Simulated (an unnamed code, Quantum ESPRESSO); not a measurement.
## CaTl (Pm-3m): faulty phonon inputs

Aim: a sound run on CaTl (Pm-3m), then inputs with one fault each.

Method: DFT PBEsol, scalar-relativistic, plane waves, PseudoDojo norm-conserving pseudopotentials, in Quantum ESPRESSO 7.5.

### 1. Set-up

The structure is cubic, space group Pm-3m (No. 221). Conventional cell: a = 3.826 Å, b = 3.826 Å, c = 3.826 Å, α = 90.00°, β = 90.00°, γ = 90.00°. Nearest to Ca lie 8 Tl at 3.31 Å. Nearest to Tl lie 8 Ca at 3.31 Å. Farther neighbours are not listed.

Coordinates:

```cif
data_structure
_symmetry_space_group_name_H-M 'P 1'
_symmetry_Int_Tables_number 1
_cell_length_a 3.8257
_cell_length_b 3.8257
_cell_length_c 3.8257
_cell_angle_alpha 90.000
_cell_angle_beta 90.000
_cell_angle_gamma 90.000
_cell_volume 55.99
loop_
_atom_site_label
_atom_site_type_symbol
_atom_site_fract_x
_atom_site_fract_y
_atom_site_fract_z
_atom_site_occupancy
Ca1 Ca 0.00000 0.00000 0.00000 1
Tl2 Tl 0.50000 0.50000 0.50000 1
```

### 2. Self-consistent run for the response

Perturbation theory inherits every error of the wavefunctions, so the threshold is set near the limit of the arithmetic. Occupations are smeared.

Contents of scf.in:

```
&CONTROL
  calculation = 'scf'
  prefix      = 'x'
  outdir      = './tmp'
  pseudo_dir  = './pseudo'
  tprnfor     = .true.
  tstress     = .true.
/
&SYSTEM
  ibrav       = 0
  nat         = 2
  ntyp        = 2
  ecutwfc     = 68.0
  occupations = 'smearing'
  smearing    = 'mv'
  degauss     = 0.02
/
&ELECTRONS
  conv_thr         = 1.0d-12
  mixing_beta      = 0.7
  electron_maxstep = 100
/
ATOMIC_SPECIES
 Ca     40.0780  Ca.upf
 Tl    204.3800  Tl.upf
CELL_PARAMETERS angstrom
     3.825690237    0.000000000    0.000000000
     0.000000000    3.825690237    0.000000000
     0.000000000    0.000000000    3.825690237
ATOMIC_POSITIONS crystal
 Ca     0.000000000   0.000000000   0.000000000
 Tl     0.500000000   0.500000000   0.500000000
K_POINTS automatic
 8 8 8 0 0 0
```

The run is started by

```console
> OMP_NUM_THREADS=1 mpirun -n 4 pw.x -nk 4 -in scf.in > scf.out
```

The log of the run:

```text
[banners, grids, parts of the stress and lines that vanish by symmetry left out]
Program PWSCF v.7.5
     Message from routine setup:
     using ibrav=0 with symmetry is DISCOURAGED, use correct ibrav instead
[...]
kinetic-energy cutoff     =      68.0000  Ry
     charge density cutoff     =     272.0000  Ry
     scf convergence threshold =      1.0E-12
[...]
Exchange-correlation= PBESOL
                           (   1   4  10   8   0   0   0)
[...]
48 Sym. Ops., with inversion, found
[...]
number of k points=    35  Marzari-Vanderbilt smearing, width (Ry)=  0.0200
[...]
End of self-consistent calculation
[...]
the Fermi energy is     9.5856 ev
!    total energy              =    -198.73855372 Ry
[...]
convergence has been achieved in  10 iterations
[...]
atom    1 type  1   force =     0.00000000    0.00000000    0.00000000
     atom    2 type  2   force =     0.00000000    0.00000000    0.00000000
     Total force =     0.000000     Total SCF correction =     0.000000
[...]
total   stress  (Ry/bohr**3)                   (kbar)     P=       -0.02
[...]
XML data file, charge density, pseudopotentials, collected wavefunctions

   JOB DONE.
```

The job ended after 8.5 s (4 MPI ranks of Arm Neoverse V2, shared host; 33 s of CPU time).

This step gave:

- volume per atom: 28.00 Å³
- pressure: -0.002 GPa
- gap on the k-mesh: 0 eV

The cell stands at -0.002 GPa, close enough for phonons.

### 3. Linear response at Γ

At q = 0 one unit cell holds all displacements; symmetry groups them into irreducible representations that are solved one by one. With smeared occupations no response to a homogeneous field can be asked.

Contents of ph.in:

```
phonons
&INPUTPH
  prefix       = 'x'
  outdir       = './tmp'
  fildyn       = 'g.dyn'
  tr2_ph       = 1.0d-18
  alpha_mix(1) = 0.4
  nmix_ph      = 8
/
0.000000000 0.000000000 0.000000000
```

The run is started by

```console
> OMP_NUM_THREADS=1 mpirun -n 4 ph.x -nk 4 -in ph.in > ph.out
```

The log of the run:

```text
[banners, grids, parts of the stress and lines that vanish by symmetry left out]
[banner, memory and clock lines left out]
Program PHONON v.7.5

     ./tmp/x.save/

     IMPORTANT: XC functional enforced from input :
     Exchange-correlation= PBESOL
                           (   1   4  10   8   0   0   0)
     Any further DFT definition will be discarded
     Please, verify this is what you really want

     G-vector sticks info

     Reading collected, re-writing distributed wavefunctions in ./tmp/

     Number and degeneracy of irreps per q-point
       N         xq(1)         xq(2)         xq(3)   N irreps
       1   0.000000000   0.000000000   0.000000000       2
        3   3

     Calculation of q =    0.0000000   0.0000000   0.0000000

     phonons

     bravais-lattice index     =            0
     lattice parameter (alat)  =       7.2295  a.u.
     unit-cell volume          =     377.8557 (a.u.)^3
     number of atoms/cell      =            2
     number of atomic types    =            2
     kinetic-energy cut-off    =      68.0000  Ry
     charge density cut-off    =     272.0000  Ry
     convergence threshold     =      1.0E-18
     beta                      =       0.4000
     number of iterations used =            8
     Exchange-correlation= PBESOL
                           (   1   4  10   8   0   0   0)

     celldm(1)=    7.22951  celldm(2)=    0.00000  celldm(3)=    0.00000
     celldm(4)=    0.00000  celldm(5)=    0.00000  celldm(6)=    0.00000

     crystal axes: (cart. coord. in units of alat)
               a(1) = (  1.0000  0.0000  0.0000 )
               a(2) = (  0.0000  1.0000  0.0000 )
               a(3) = (  0.0000  0.0000  1.0000 )

     reciprocal axes: (cart. coord. in units 2 pi/alat)
               b(1) = (  1.0000  0.0000  0.0000 )
               b(2) = (  0.0000  1.0000  0.0000 )
               b(3) = (  0.0000  0.0000  1.0000 )

     Atoms inside the unit cell:

     Cartesian axes

     site n.  atom      mass           positions (alat units)
        1  Ca     40.0780   tau(    1) = (    0.00000    0.00000    0.00000  )
        2  Tl    204.3800   tau(    2) = (    0.50000    0.50000    0.50000  )

     Computing dynamical matrix for
                    q = (   0.0000000   0.0000000   0.0000000 )

     49 Sym.Ops. (with q -> -q+G )

     G cutoff =  360.1028  (  28545 G-vectors)     FFT grid: ( 40, 40, 40)

     number of k points=    35  Marzari-Vanderbilt smearing, width (Ry)=  0.0200
                       cart. coord. in units 2pi/alat
        k(    1) = (   0.0000000   0.0000000   0.0000000), wk =   0.0039062
        k(    2) = (   0.0000000   0.0000000   0.1250000), wk =   0.0234375
        k(    3) = (   0.0000000   0.0000000   0.2500000), wk =   0.0234375
        [... further k-points left out ...]

     PseudoPot. # 1 for Ca read from file:
     ./pseudo/Ca.upf
     Pseudo is Norm-conserving + core correction, Zval = 10.0
     Using radial grid of 1746 points,  6 beta functions with:
                l(1) =   0
                l(2) =   0
                l(3) =   1
                l(4) =   1
                l(5) =   2
                l(6) =   2

     PseudoPot. # 2 for Tl read from file:
     ./pseudo/Tl.upf
     Pseudo is Norm-conserving + core correction, Zval = 13.0
     Using radial grid of 2008 points,  6 beta functions with:
                l(1) =   0
                l(2) =   0
                l(3) =   1
                l(4) =   1
                l(5) =   2
                l(6) =   2

     Mode symmetry, O_h (m-3m)  point group:

     Atomic displacements:
     There are    2 irreducible representations

     Representation     1      3 modes -  To be done

     Representation     2      3 modes -  To be done

     Alpha used in Ewald sum =   2.6000

     Representation #   1 modes #   1   2   3

     Self-consistent Calculation
      thresh= 1.000E-02 alpha_mix =  0.400 |ddv_scf|^2 =  2.506E-06
      thresh= 1.583E-04 alpha_mix =  0.400 |ddv_scf|^2 =  8.921E-09
      thresh= 9.445E-06 alpha_mix =  0.400 |ddv_scf|^2 =  2.108E-09
      thresh= 4.591E-06 alpha_mix =  0.400 |ddv_scf|^2 =  7.492E-11
      thresh= 8.656E-07 alpha_mix =  0.400 |ddv_scf|^2 =  7.490E-12
      thresh= 2.737E-07 alpha_mix =  0.400 |ddv_scf|^2 =  1.280E-13
      thresh= 3.577E-08 alpha_mix =  0.400 |ddv_scf|^2 =  1.610E-14
      thresh= 1.269E-08 alpha_mix =  0.400 |ddv_scf|^2 =  1.974E-16
      thresh= 1.405E-09 alpha_mix =  0.400 |ddv_scf|^2 =  6.636E-19

     End of self-consistent calculation

     Convergence has been achieved

     Representation #   2 modes #   4   5   6

     Self-consistent Calculation
      thresh= 1.000E-02 alpha_mix =  0.400 |ddv_scf|^2 =  1.281E-06
      thresh= 1.132E-04 alpha_mix =  0.400 |ddv_scf|^2 =  3.873E-08
      thresh= 1.968E-05 alpha_mix =  0.400 |ddv_scf|^2 =  2.410E-09
      thresh= 4.909E-06 alpha_mix =  0.400 |ddv_scf|^2 =  3.213E-10
      thresh= 1.793E-06 alpha_mix =  0.400 |ddv_scf|^2 =  5.322E-12
      thresh= 2.307E-07 alpha_mix =  0.400 |ddv_scf|^2 =  6.549E-14
      thresh= 2.559E-08 alpha_mix =  0.400 |ddv_scf|^2 =  1.263E-14
      thresh= 1.124E-08 alpha_mix =  0.400 |ddv_scf|^2 =  6.186E-17
      thresh= 7.865E-10 alpha_mix =  0.400 |ddv_scf|^2 =  5.007E-19

     End of self-consistent calculation

     Convergence has been achieved

     Number of q in the star =    1
     List of q in the star:
          1   0.000000000   0.000000000   0.000000000

     Diagonalizing the dynamical matrix

     q = (    0.000000000   0.000000000   0.000000000 )

 **************************************************************************
     freq (    1) =      -0.357554 [THz] =     -11.926702 [cm-1]
     freq (    2) =      -0.357554 [THz] =     -11.926702 [cm-1]
     freq (    3) =      -0.357554 [THz] =     -11.926702 [cm-1]
     freq (    4) =       3.968611 [THz] =     132.378619 [cm-1]
     freq (    5) =       3.968611 [THz] =     132.378619 [cm-1]
     freq (    6) =       3.968611 [THz] =     132.378619 [cm-1]
 **************************************************************************

     Mode symmetry, O_h (m-3m)  point group:

     freq (   1-   3) =        -11.9  [cm-1]   --> T_1u G_15  G_4- I
     freq (   4-   6) =        132.4  [cm-1]   --> T_1u G_15  G_4- I
```

Wall time 100 s (4 MPI ranks); 6.6 min of CPU time.

Numbers from this step:

* largest acoustic frequency at the zone centre before the sum rule: -11.93 cm⁻¹
* highest optical zone-centre mode (no LO-TO term): 132.4 cm⁻¹
* lowest optical zone-centre mode: 132.4 cm⁻¹

Optical modes; normalised displacements of the dynamical-matrix file. Modes at Γ, with each element's share of the kinetic energy:

```csv
mode,frequency (cm⁻¹),symmetry,Ca %,Tl %
1,132.4,T1u,82,18
2,132.4,T1u,82,18
3,132.4,T1u,82,18
```

Displacements in mode 3 (132.4 cm⁻¹), the largest set to 1:
```
Ca1  1.00  0.00  0.00
Tl2 -0.20  0.00  0.00
```

The acoustic modes at Γ come out as far as 11.9 cm⁻¹ from zero, where they should vanish, a sizeable error of basis and grid or of the response kernel of this functional.

### 4. Self-consistent run for the response: an atom off its rest

scf.in: that of step 2 with these lines changed.

```diff
@@ -18,5 +18,5 @@
 &ELECTRONS
-  conv_thr         = 1.0d-12
+  conv_thr         = 1.0d-10
   mixing_beta      = 0.7
-  electron_maxstep = 100
+  electron_maxstep = 60
 /
@@ -30,3 +30,3 @@
 ATOMIC_POSITIONS crystal
- Ca     0.000000000   0.000000000   0.000000000
+ Ca     0.039208611   0.013069537   0.000000000
  Tl     0.500000000   0.500000000   0.500000000
```

The run is started by

```console
> OMP_NUM_THREADS=1 mpirun -n 4 pw.x -nk 4 -in scf.in > scf.out
```

The log of the run:

```text
[banners, grids, parts of the stress and lines that vanish by symmetry left out]
[banner, memory and clock lines left out]
Program PWSCF v.7.5

[...]
kinetic-energy cutoff     =      68.0000  Ry
     charge density cutoff     =     272.0000  Ry
     scf convergence threshold =      1.0E-10
[...]
Exchange-correlation= PBESOL
                           (   1   4  10   8   0   0   0)
[...]
2 Sym. Ops. (no inversion) found
[...]
number of k points=   170  Marzari-Vanderbilt smearing, width (Ry)=  0.0200
[...]
c_bands:  1 eigenvalues not converged
[...]
End of self-consistent calculation
[...]
the Fermi energy is     9.5839 ev
!    total energy              =    -198.73649075 Ry
[...]
convergence has been achieved in  10 iterations
[...]
atom    1 type  1   force =    -0.01309679   -0.00454422    0.00000000
     atom    2 type  2   force =     0.01309679    0.00454422    0.00000000
     Total force =     0.019605     Total SCF correction =     0.000011
[...]
total   stress  (Ry/bohr**3)                   (kbar)     P=        2.19
[...]
XML data file, charge density, pseudopotentials, collected wavefunctions
```

It took 37 s on 4 MPI ranks; 2.5 min of CPU time.

The program raised no error, yet the settings are not those of a careful run.

The fault: an atom off its rest; the pressure is 0.219 GPa against -0.002 GPa in the sound run.

Away from a minimum forces act and symmetry drops; the atoms have to be relaxed first.

### 5. Linear response at Γ: an atom off its rest

The response is run on the faulty ground state of the step before.

It starts from a fresh copy of the ground state of step 4.

Contents of ph.in:

```
phonons
&INPUTPH
  prefix       = 'x'
  outdir       = './tmp'
  fildyn       = 'b.dyn'
  tr2_ph       = 1.0d-18
  alpha_mix(1) = 0.4
  nmix_ph      = 8
  niter_ph     = 50
/
0.000000000 0.000000000 0.000000000
```

The run is started by

```console
> OMP_NUM_THREADS=1 mpirun -n 4 ph.x -nk 4 -in ph.in > ph.out
```

The log of the run:

```text
[banners, grids, parts of the stress and lines that vanish by symmetry left out]
[banner, memory and clock lines left out]
Program PHONON v.7.5

[...]
Exchange-correlation= PBESOL
                           (   1   4  10   8   0   0   0)
[...]
kinetic-energy cut-off    =      68.0000  Ry
     charge density cut-off    =     272.0000  Ry
     convergence threshold     =      1.0E-18
[...]
Exchange-correlation= PBESOL
                           (   1   4  10   8   0   0   0)
[...]
q = (   0.0000000   0.0000000   0.0000000 )
      3 Sym.Ops. (with q -> -q+G )
     G cutoff =  360.1028  (  28545 G-vectors)     FFT grid: ( 40, 40, 40)
     number of k points=   170  Marzari-Vanderbilt smearing, width (Ry)=  0.0200
[...]
Mode symmetry, C_s (m)     point group:
[...]
Representation #   1 mode #   1
[...]
End of self-consistent calculation
     Convergence has been achieved
     Representation #   2 mode #   2
[...]
End of self-consistent calculation
     Convergence has been achieved
     Representation #   3 mode #   3
[...]
Pert. #  1: Fermi energy shift (Ry) =    -5.9127E-04     6.4623E-27

      thresh= 1.198E-07 alpha_mix =  0.400 |ddv_scf|^2 =  3.224E-13
```

Wall time 4 min (4 MPI ranks).

The run was cut off at its time limit.

The fault: an atom off its rest.

Away from a minimum forces act and symmetry drops; the atoms have to be relaxed first.

### 6. Self-consistent run for the response: a wrong count of atoms

scf.in: that of step 4 with these lines changed.

```diff
@@ -10,3 +10,3 @@
   ibrav       = 0
-  nat         = 2
+  nat         = 3
   ntyp        = 2
@@ -30,3 +30,3 @@
 ATOMIC_POSITIONS crystal
- Ca     0.039208611   0.013069537   0.000000000
+ Ca     0.000000000   0.000000000   0.000000000
  Tl     0.500000000   0.500000000   0.500000000
```

The run is started by

```console
> OMP_NUM_THREADS=1 mpirun -n 4 pw.x -nk 4 -in scf.in > scf.out
```

The log of the run:

```text
[banner, memory and clock lines left out]
Program PWSCF v.7.5

 %%%%%%%%%%%%%%%%%%%%%%%%%%%%%%%%%%%%%%%%%%%%%%%%%%%%%%%%%%%%%%%%%%%%%%%%%%%%%%
     Error in routine read_cards (3):
     wrong number of columns in ATOMIC_POSITIONS
 %%%%%%%%%%%%%%%%%%%%%%%%%%%%%%%%%%%%%%%%%%%%%%%%%%%%%%%%%%%%%%%%%%%%%%%%%%%%%%

     stopping ...
[abort message of the MPI launcher left out]
[abort message of the MPI launcher left out]

```

It took 0.51 s on 4 MPI ranks.

The program refused the input: “Error in routine read_cards (3): wrong number of columns in ATOMIC_POSITIONS”.

The fault: a wrong count of atoms.

The count has to match the list of positions.

### 7. Outcome

```yaml
an_atom_off_its_rest_pw_x: ran to the end; the pressure is 0.219 GPa against -0.002 GPa in the sound run
an_atom_off_its_rest_ph_x: cut off at the time limit
a_wrong_count_of_atoms_pw_x: refused: Error in routine read_cards (3): wrong number of columns in ATOMIC_POSITIONS
```

An error message ends the chain for a wrong count of atoms. With an atom off its rest the run met its time limit without a result.

[Host names and launcher messages were left out of these logs when they were recorded.]

[Logs are printed without paths, hosts, clocks, repeated set-up lines and the standing remarks that a program may print on its own settings, such as how far it seeks lower states.]

[Hosts, paths, dates, database ids (printed as entryN), source tags and the programs' standing remarks are cut or masked in the printed files.]
